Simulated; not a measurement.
# The (211) face of bcc Ta (12-atom slab): surface electronic structure

Wanted: the bands by layer, the work function or ionisation potential, and valence spectra of the (211) face of bcc Ta (12-atom slab).

Method: DFT, PBEsol, plane-wave PAW, default files, scalar-relativistic, in the first sound run; inputs show where later runs differ.

### 1. Starting point

Symmetry: Im-3m, No. 229, cubic system. Conventional cell: a = 3.303 Å, b = 3.303 Å, c = 3.303 Å, α = 90.00°, β = 90.00°, γ = 90.00°. Nearest to Ta lie 8 Ta at 2.86 Å.

Coordinates:

```cif
data_structure
_symmetry_space_group_name_H-M 'P 1'
_symmetry_Int_Tables_number 1
_cell_length_a 2.8601
_cell_length_b 2.8601
_cell_length_c 2.8601
_cell_angle_alpha 109.471
_cell_angle_beta 109.471
_cell_angle_gamma 109.471
_cell_volume 18.01
loop_
_atom_site_label
_atom_site_type_symbol
_atom_site_fract_x
_atom_site_fract_y
_atom_site_fract_z
_atom_site_occupancy
Ta1 Ta 0.00000 0.00000 0.00000 1
```

### 2. The crystal that the slab is cut from

The crystal itself, as given and without relaxation, is the reference for what the surface changes.

File input.yaml:

```yaml
crystal:
  lattice:
    - [-1.65128, 1.65128, 1.65128]
    - [1.65128, -1.65128, 1.65128]
    - [1.65128, 1.65128, -1.65128]
  atoms:
    - { symbol: Ta, position: [0.0, 0.0, 0.0] }
kpoints:
  mp_grid: { grid: [16, 16, 16] }
scf:
  occupations: { method: fermi_dirac, width: 0.05 }
  n_extra_bands: 12
hamiltonian:
  xc: pbesol
  pseudopotentials: { kind: paw }
output:
  forces: true
  stress: true
  dos:
    projected: true
    de: 0.05
    e_range: [-30, 12]
    nscf_kmesh: { grid: [24, 24, 24] }
```

Run with:

```
> dft run input.yaml --threads 4 --pin off --max-ram 14336MiB --backend cpu --events-out ev --progress --plain --runs-dir out
```

Numbers of over 12 decimals in the logs are rounded to 6 here.

Output:

```text
scf.n_extra_bands = 12 over 7 filled bands (N_el = 13.0): the run solves 19 bands
Engine: dft, aarch64-unknown-linux-gnu
Pseudopotentials: kind: paw
Pseudopotential: Ta, paw, valence charge 13, recommended cutoff 420 eV (normal), Ta.paw
Functional definition: PBEsol
  exchange = pbesol_x
  correlation = pbesol_c
Crystal: 1 atoms, lattice volume = 18.010 Å³
Basis set: ecut = 420 eV, 369 PW (Γ), exchange–correlation on 40×40×40 points (8 copies of the dense FFT grid, shifted against one another)
Bands: 19, of which v1, the nominal top of the filled ones, is band 7 counted from 1 (6 counted from 0)
Symmetry: 48 space group operations
Space group: Im-3m (ITA 229), of the structure as read, at distance tolerance 2.6e-5 Å
k-points: 145 of 4096
Non-local potential: Ta, projectors of the file, l = 0: 3, l = 1: 2, l = 2: 2, l = 3: 1
PAW form: soft (Blöchl's): semilocal exchange-correlation on the pseudo side does not see the compensation charge
PAW frozen core: Ta, regenerated for the run's functional, and the local potential with it (the file was generated under x = pbe(κ = 0.804, μ = 0.219515), c = pbe(β = 0.066725))
PAW one-centre angular grid: Ta, 590 points (default); XC on 64 Gauss nodes
Initial density: superposition of atomic densities (neutral atoms: chi_scale 0, normalization atom), corrected by the library's trained network
Initial wavefunctions: pseudopotential atomic-orbital guess
Functional: x = pbesol(κ = 0.804, μ = 0.123457), c = pbesol(β = 0.046)
SCF iter   1: F=—  HF=-9806.497557 eV  |F-HF|=—  |Δ(HF+E_count)|=         —  Δρ=2.21e-3  dr2=2.50e-4  ethr=1.77e-3  ⟨swp⟩=5.8  Hψ=13354  notcnv=0  defer=453
preconditioner: auto → none  [metal: Δε(μ)=0.007 eV  Ē_g=20.008 eV  σ=0.050 eV  W_gap=0.04  n_scr=0 (ndim 8)  ℏωp=19.6 eV  f_vac=0.000  D(μ)=1.58/eV (n_scr^D=18)]
SCF iter   2: F=—  HF=-9806.497254 eV  |F-HF|=—  |Δ(HF+E_count)|=   3.03e-4  Δρ=1.09e-3  dr2=7.71e-5  ethr=1.92e-6  ⟨swp⟩=2.0  Hψ=4767  notcnv=0  defer=536
SCF iter   3: F=—  HF=-9806.497280 eV  |F-HF|=—  |Δ(HF+E_count)|=   2.53e-5  Δρ=3.57e-4  dr2=6.50e-6  ethr=5.93e-7  ⟨swp⟩=2.3  Hψ=2550  notcnv=0  defer=536
SCF iter   4: F=—  HF=-9806.497285 eV  |F-HF|=—  |Δ(HF+E_count)|=   4.95e-6  Δρ=5.76e-5  dr2=4.88e-7  ethr=5.00e-8  ⟨swp⟩=1.0  Hψ=1962  notcnv=0  defer=536
iter 5 did not close the SCF: its close was put off for the readings that it lacked (scf_convergence_deferred on its scf_iter line)
SCF iter   5: F=-9806.497284 eV  HF=-9806.497285 eV  |F-HF|=4.72e-8  |Δ(HF+E_count)|=   1.42e-7  Δρ=2.24e-5  dr2=7.40e-8  ethr=3.75e-9  ⟨swp⟩=1.2  Hψ=2057  notcnv=0  defer=536
SCF iter   6: F=-9806.497285 eV  HF=-9806.497285 eV  |F-HF|=2.77e-9  |Δ(HF+E_count)|=   3.00e-8  Δρ=5.70e-6  dr2=4.58e-9  ethr=5.69e-10  ⟨swp⟩=7.1  Hψ=11726  notcnv=0
SCF 1 converged in 6 iterations: F = -9806.497285 eV  dr2 = 4.58e-9
  greatest PAW one-centre occupation: 1.000 electrons in one spin orbital (limit 2), on the Ta atom at site 0 (counted from 0), in its partial waves of l = 0
NSCF: frozen V_eff on 413 k-points
SCF converged after 6 iterations
Free energy (F): -9806.497285 eV
Harris-Foulkes:  -9806.497285 eV  (|F-HF|=2.77e-9)
Internal energy: -9806.484520 eV  (E = F + TS)
E sigma→0 (E₀):  -9806.490902 eV
Entropy (-TS):   -0.012764 eV (-12.764 meV/atom)
Fermi energy:    18.454724 eV
--- Per-component energies (eV) ---
  E_band       = -105.297028
  E_kinetic    = 365.974970
  E_local      = -549.987792  (includes V_loc(G=0)·N_el)
  E_nonlocal   = 17.534271
  E_hartree    = 190.023304
  E_xc         = -216.890501
  E_vxc        = -203.690428  (∫ρ·V_xc dr)
  E_paw        = -8272.541129  (= ΣΔE_a)
  E_vpaw       = -115.173450  (= ΣTr[D̂ρ^β])
  E_aug_tail   = 0.000155  (compensation charges beyond the density's cutoff)
  E_ewald      = -1340.811443
  E_core_change = 0.213646  (= ΣΔE_core)
  E_smearing   = -0.012764  (= −TS)
  E_closure    = -0.000000  (closes the sum)
  Σ components = -9806.497285   (vs F -9806.497285, Δ=0.00e0)
--- Forces (eV/Å), atoms counted from 1 ---
  atom   1  Ta     0.00000000     0.00000000     0.00000000
  max |Σ_I F_I| component: 4.31e-32 eV/Å
--- Stress (GPa, compression-positive) ---
       -3.646668       0.000000       0.000000
        0.000000      -3.646668       0.000000
        0.000000       0.000000      -3.646668
  P = ⅓ Tr σ = -3.6467 GPa (-36.467 kbar)
--- Band table (eV; the first three rows and the last of 145) ---
  k-point 0: bands = [... 3 lower, -14.5179, 10.5630, 19.1899, 19.1899, 19.1899, 22.4605, 22.4605, 33.1095, ... 8 higher]
  k-point 1: bands = [... 3 lower, -14.5181, 10.7372, 19.0762, 19.1574, 19.3616, 22.2751, 22.4609, 33.2666, ... 8 higher]
  k-point 2: bands = [... 3 lower, -14.5189, 11.2371, 18.7698, 19.0125, 19.8698, 21.9254, 22.4739, 33.6422, ... 8 higher]
  k-point 144: bands = [... 3 lower, -15.3423, 14.6589, 14.6589, 25.3132, 25.3132, 25.3132, 27.0823, 27.0823, ... 8 higher]
```

Elapsed: 1.7 s, on 4 threads of Arm Neoverse V2, shared host; peak memory 0.31 GiB.

The column dr2 measures how far the density is from self-consistency, as an energy; F and HF (Harris–Foulkes) agree once it is small.

Numbers from this step:

* free energy: -9806.4973 eV
* energy at zero smearing: -9806.4909 eV
* smearing term TS: 0.01276 eV
* Fermi energy: 18.45 eV
* symmetry operations: 48
* pressure: -3.647 GPa
* zero of energy: Fermi level
* share of occupied states in no projected shell: 0.0172 of the occupied states in the window
* DOS at the Fermi level: 1.310 states/eV/cell

Recipe: projected DOS times atomic cross section and asymmetry factor (linear light, 0° from the polarisation), occupied states only, Fermi edge at 77 K, a Lorentzian width of 0.2 eV growing by 0.03 eV per eV of binding energy, and a resolution of 0.6 eV. The files freeze Ta 4f, so the spectra stop above those lines. Curves are cut 10 eV under the photon energy, above any shell that the free atom's threshold puts out of reach, or at the lower edge of the window: 9.4 eV at 21.2 eV, 9.4 eV at 40.8 eV, 9.4 eV at 1486.7 eV, 9.4 eV at 2984.3 eV and 9.4 eV at 5950 eV. Matrix elements of the solid and inelastic losses aren't modelled, nor non-dipole terms, which matter above 3 keV.

How the area divides among the shells (%):

| shell | 21.2 eV | 40.8 eV | 1486.7 eV | 2984.3 eV | 5950 eV |
| --- | --- | --- | --- | --- | --- |
| Ta 6s | 0.0 | 0.1 | 4.4 | 6.3 | 11.8 |
| Ta 5d | 99.6 | 99.7 | 95.3 | 93.3 | 87.5 |

At this lattice the functional leaves a pressure of -3.6 GPa, which narrows the bands against the functional's own equilibrium. At the Fermi level the DOS is 1.31 states/eV a cell, and on the broadened curves Ta 5d holds 85 % of the total there.

### 3. Relaxing the atoms

System of this step: Ta. The cell holds 12 atoms: 12 Ta. Its edges and angles: a = 5.477 Å, b = 7.385 Å, c = 28.831 Å, α = 90.0°, β = 90.0°, γ = 160.7°. It derives from Ta. How the cell was made: stoichiometric; both faces alike. Regions: L1, 1 atom (1 Ta); L2, 1 atom (1 Ta); L3, 1 atom (1 Ta); mid, 2 atoms (2 Ta); rest, 7 atoms (7 Ta). Vacuum lies along c.

Levels and vacuum steps follow bond lengths, so the atoms are relaxed first. 4 atoms are held to stand for the bulk.

File input.yaml:

```yaml
crystal:
  lattice:
    - [5.4766761838, 0.0, 0.0]
    - [-6.970315143, 2.4391022067, 0.0]
    - [0.0, 0.0, 28.8309092157]
  atoms:
    - { symbol: Ta, position: [0.083333333, 0.083333333, 0.757205021] }
    - { symbol: Ta, position: [0.75, 0.25, 0.710440472] }
    - { symbol: Ta, position: [0.416666667, 0.416666667, 0.663675922] }
    - { symbol: Ta, position: [0.083333333, 0.583333333, 0.616911373] }
    - { symbol: Ta, position: [0.75, 0.75, 0.570146824] }
    - { symbol: Ta, position: [0.416666667, 0.916666667, 0.523382275] }
    - { symbol: Ta, position: [0.083333333, 0.083333333, 0.476617725] }
    - { symbol: Ta, position: [0.75, 0.25, 0.429853176] }
    - { symbol: Ta, position: [0.416666667, 0.416666667, 0.383088627] }
    - { symbol: Ta, position: [0.083333333, 0.583333333, 0.336324078] }
    - { symbol: Ta, position: [0.75, 0.75, 0.289559528] }
    - { symbol: Ta, position: [0.416666667, 0.916666667, 0.242794979] }
kpoints:
  mp_grid: { grid: [16, 16, 1] }
scf:
  occupations: { method: fermi_dirac, width: 0.05 }
  n_extra_bands: 11
hamiltonian:
  xc: pbesol
  pseudopotentials: { kind: paw }
output:
  forces: true
  write_potential: true
  volumetric_format: []
relax:
  f_tol: 0.03
  max_steps: 45
  constraints: [{ sites: [4, 5, 6, 7] }]
```

Output:

```text
basis.fft_grid_basis auto: the FFT boxes are laid along the combinations [[1, 1, 0], [-2, -1, 0], [0, 0, 1]] of the cell's own vectors, 2.860, 4.671 and 28.831 Å long. The dense box has 20×32×200 points. Along the cell's own vectors, as sized, it would have 40×50×200, 3.12 times as many. basis.fft_grid_basis: typed keeps the cell's own vectors: state it where this run's energies or levels are differenced outside the  [...]
[...]
Crystal: 12 atoms, lattice volume = 385.128 Å³
Basis set: ecut = 420 eV, 7543 PW (Γ), FFT grids on a1+a2, −2a1−a2, a3, exchange–correlation on 40×64×400 points (8 copies of the dense FFT grid, shifted against one another)
Bands: 89, of which v1, the nominal top of the filled ones, is band 78 counted from 1 (77 counted from 0)
Symmetry: 4 space group operations
[...]
k-points: 81 of 256
[...]
SCF iter   1: F=—  HF=-117673.024052 eV  |F-HF|=—  |Δ(HF+E_count)|=         —  Δρ=1.18e-2  dr2=3.01e1  ethr=1.77e-3  ⟨swp⟩=10.1  Hψ=34828  notcnv=0  defer=14
[...]
SCF iter   6: F=-117672.668222 eV  HF=-117672.668222 eV  |F-HF|=2.27e-7  |Δ(HF+E_count)|=   1.06e-5  Δρ=2.30e-5  dr2=6.59e-6  ethr=1.44e-8  ⟨swp⟩=13.9  Hψ=73267  notcnv=0
SCF 1 converged in 6 iterations: F = -117672.668222 eV  dr2 = 6.59e-6
  Residual-converged pass: ⟨swp⟩=1.0  Hψ=7533  notcnv=0  max |occ|·‖R‖ = 7.1e-9 eV (tolerance 1.0e-8 eV)  dr2=6.59e-6  dr2_onsite=1.99e-8  max |Δocc| = 2.1e-10
[...]
relax step   1: F+E_penalty+E_count = -117672.66822226 eV  Δ(F+E_penalty+E_count) = +0.000e0 eV  max|allowed force component| = 1.470e0 eV/Å  Δτ_max = 0.0000 Å  (6 SCF iters, dr2 threshold 2.25e-5 eV, accepted)
[...]
iter 1 solved again at ethr=1.28e-3 eV; its pass at ethr=3.10e-3 eV (dr2=2.00e0 eV) is discarded
[...]
SCF iter   6: F=-117673.014972 eV  HF=-117673.015004 eV  |F-HF|=3.27e-5  |Δ(HF+E_count)|=   2.51e-5  Δρ=4.93e-5  dr2=5.98e-5  ethr=6.41e-8  ⟨swp⟩=12.9  Hψ=78402  notcnv=0
SCF 2 converged in 6 iterations: F = -117673.014972 eV  dr2 = 5.98e-5
[...]
relax step   2: F+E_penalty+E_count = -117673.01497166 eV  Δ(F+E_penalty+E_count) = -3.467e-1 eV  max|allowed force component| = 6.166e-1 eV/Å  Δτ_max = 0.1910 Å  (6 SCF iters, dr2 threshold 1.00e-4 eV, accepted)
SCF iter   1: F=—  HF=-117673.670632 eV  |F-HF|=—  |Δ(HF+E_count)|=         —  Δρ=2.01e-2  dr2=3.05e1  ethr=3.10e-3  ⟨swp⟩=6.9  Hψ=19490  notcnv=0  defer=16
[...]
SCF iter   7: F=-117673.048931 eV  HF=-117673.048936 eV  |F-HF|=4.75e-6  |Δ(HF+E_count)|=   3.09e-6  Δρ=2.50e-5  dr2=1.01e-5  ethr=1.52e-8  ⟨swp⟩=14.1  Hψ=80873  notcnv=0
SCF 3 converged in 7 iterations: F = -117673.048931 eV  dr2 = 1.01e-5
[...]
relax step   3: F+E_penalty+E_count = -117673.04893095 eV  Δ(F+E_penalty+E_count) = -3.396e-2 eV  max|allowed force component| = 3.461e-1 eV/Å  Δτ_max = 0.1936 Å  (7 SCF iters, dr2 threshold 2.38e-5 eV, accepted)
[...]
relax step   4: F+E_penalty+E_count = -117673.10255841 eV  Δ(F+E_penalty+E_count) = -5.363e-2 eV  max|allowed force component| = 6.671e-2 eV/Å  Δτ_max = 0.1449 Å  (6 SCF iters, dr2 threshold 2.11e-5 eV, accepted)
SCF iter   1: F=—  HF=-117673.105347 eV  |F-HF|=—  |Δ(HF+E_count)|=         —  Δρ=1.08e-3  dr2=7.18e-3  ethr=8.60e-4  ⟨swp⟩=3.1  Hψ=10505  notcnv=0  defer=52
[...]
SCF iter   7: F=-117673.105475 eV  HF=-117673.105475 eV  |F-HF|=1.48e-8  |Δ(HF+E_count)|=   1.49e-8  Δρ=1.64e-6  dr2=3.04e-8  ethr=6.41e-11  ⟨swp⟩=11.9  Hψ=60523  notcnv=0
SCF 5 converged in 7 iterations: F = -117673.105475 eV  dr2 = 3.04e-8
relax step   5: F+E_penalty+E_count = -117673.10547534 eV  Δ(F+E_penalty+E_count) = -2.917e-3 eV  max|allowed force component| = 8.125e-3 eV/Å  Δτ_max = 0.0231 Å  (7 SCF iters, accepted)
NSCF: frozen V_eff on 81 k-points
the band table was solved once a step of the walk had ended and its energy, with any forces and stress, was formed, with the checks that follow a solve (34649 applications of the Hamiltonian). They found nothing against the state; the energy, forces and stress were not computed again (output.eigenvalues in the input reference)
WARN: The output density's exchange-correlation potential varies sharply where the density is thin. Do not read a vacuum level from v_tot or v_xc, or from such a field of the output density. On a cell that repeats whose density bears no net charge and no dipole along the vacuum's axis use v_es (v_loc + v_h of the components); under efield.dipole_correction with no amplitude use v_es + v_field, which holds any externa [...]
SCF converged after 7 iterations
Free energy (F): -117673.105475 eV
[...]
Internal energy: -117672.968738 eV  (E = F + TS)
E sigma→0 (E₀):  -117673.037107 eV
Entropy (-TS):   -0.136737 eV (-11.395 meV/atom)
Fermi energy:    8.717244 eV
[...]
--- Forces (eV/Å), atoms counted from 1 ---
  atom   1  Ta    -0.00136143     0.00222320    -0.00771165
  atom   2  Ta    -0.00313043     0.00511196     0.00348992
  atom   3  Ta     0.00385822    -0.00630044     0.00328496
  atom   4  Ta    -0.00238932     0.00390174     0.00812513
  atom   5  Ta     0.01838988    -0.03003054    -0.18764411
  atom   6  Ta     0.00827043    -0.01350555     0.01520456
  atom   7  Ta    -0.00827043     0.01350555    -0.01520456
  atom   8  Ta    -0.01838988     0.03003054     0.18764411
  atom   9  Ta     0.00238932    -0.00390174    -0.00812513
  atom  10  Ta    -0.00385822     0.00630044    -0.00328496
  atom  11  Ta     0.00313043    -0.00511196    -0.00348992
  atom  12  Ta     0.00136143    -0.00222320     0.00771165
  max |Σ_I F_I| component: 4.86e-17 eV/Å
--- Band table (eV; the first three rows and the last of 81) ---
  k-point 0: bands = [... 74 lower, 8.4279, 8.6479, 8.7349, 8.8943, 8.9962, 9.0407, 9.2266, 9.3991, ... 7 higher]
  k-point 1: bands = [... 74 lower, 8.5117, 8.6102, 8.7331, 8.9132, 8.9415, 9.0597, 9.2306, 9.3197, ... 7 higher]
  k-point 2: bands = [... 74 lower, 8.4882, 8.5881, 8.6783, 8.7824, 8.8306, 8.9548, 9.0422, 9.1305, ... 7 higher]
  k-point 80: bands = [... 74 lower, 8.3123, 8.3123, 8.3663, 8.3663, 8.6015, 8.6015, 9.0056, 9.0056, ... 7 higher]
--- Relaxed structure (5 steps of the walk, 5 accepted, 0 SCFs on fresh bases) ---
  F+E_penalty+E_count = -117673.10547534 eV   max|allowed force component| = 8.125e-3 eV/Å
  atoms:
    - { symbol: Ta, position: [0.134979, 0.134979, 0.747755] }
    - { symbol: Ta, position: [0.732514, 0.232514, 0.708668] }
    - { symbol: Ta, position: [0.422480, 0.422480, 0.661580] }
    - { symbol: Ta, position: [0.085205, 0.585205, 0.615452] }
    - { symbol: Ta, position: [0.75, 0.750000, 0.570147] }
    - { symbol: Ta, position: [0.416667, 0.916667, 0.523382] }
    - { symbol: Ta, position: [0.083333, 0.083333, 0.476618] }
    - { symbol: Ta, position: [0.75, 0.250000, 0.429853] }
    - { symbol: Ta, position: [0.414795, 0.414795, 0.384548] }
    - { symbol: Ta, position: [0.077520, 0.577520, 0.338420] }
    - { symbol: Ta, position: [0.767486, 0.767486, 0.291332] }
    - { symbol: Ta, position: [0.365021, 0.865021, 0.252245] }
```

It took 3.1 min on 4 threads; peak memory 2.2 GiB.

The steps of the relaxation:

| step | energy less that of the first step (eV) | largest force component (eV/Å) |
| --- | --- | --- |
| 1 | 0.0000 | 1.4701 |
| 2 | -0.3468 | 0.6166 |
| 3 | -0.3807 | 0.3461 |
| 4 | -0.4343 | 0.0667 |
| 5 | -0.4373 | 0.0081 |

Forces are held to the 4 operations that the run works with; a distortion that breaks them can't arise in this run.

The atoms that moved most (Å):

| atom | dx | dy | dz | length |
| --- | --- | --- | --- | --- |
| Ta1 | -0.077 | 0.126 | -0.272 | 0.310 |
| Ta12 | 0.077 | -0.126 | 0.272 | 0.310 |
| Ta2 | 0.026 | -0.043 | -0.051 | 0.072 |
| Ta11 | -0.026 | 0.043 | 0.051 | 0.072 |
| Ta3 | -0.009 | 0.014 | -0.060 | 0.063 |
| Ta10 | 0.009 | -0.014 | 0.060 | 0.063 |
| Ta4 | -0.003 | 0.005 | -0.042 | 0.042 |
| Ta9 | 0.003 | -0.005 | 0.042 | 0.042 |

This step gave:

* free energy: -117673.1055 eV
* energy at zero smearing: -117673.0371 eV
* smearing term TS: 0.1367 eV
* Fermi energy: 8.717 eV
* symmetry operations: 4
* work function, upper face: 4.030 eV
* work function, lower face: 4.030 eV

The relaxation ends 36 meV an atom lower, with a largest force component of 0.0081 eV/Å on the free atoms.

(Part 1 of 4 ends here.)

[Logs are printed without paths, hosts, clocks, repeated set-up lines and the standing remarks that a program may print on its own settings, such as how far it seeks lower states.]

[Hosts, paths, dates, database ids (printed as entryN), source tags and the programs' standing remarks are cut or masked in the printed files.]

[Maps of the electrostatic potential energy from the program leave out the sawtooth potential of an applied field or a dipole correction, so their vacuum need not be flat; work functions include it.]
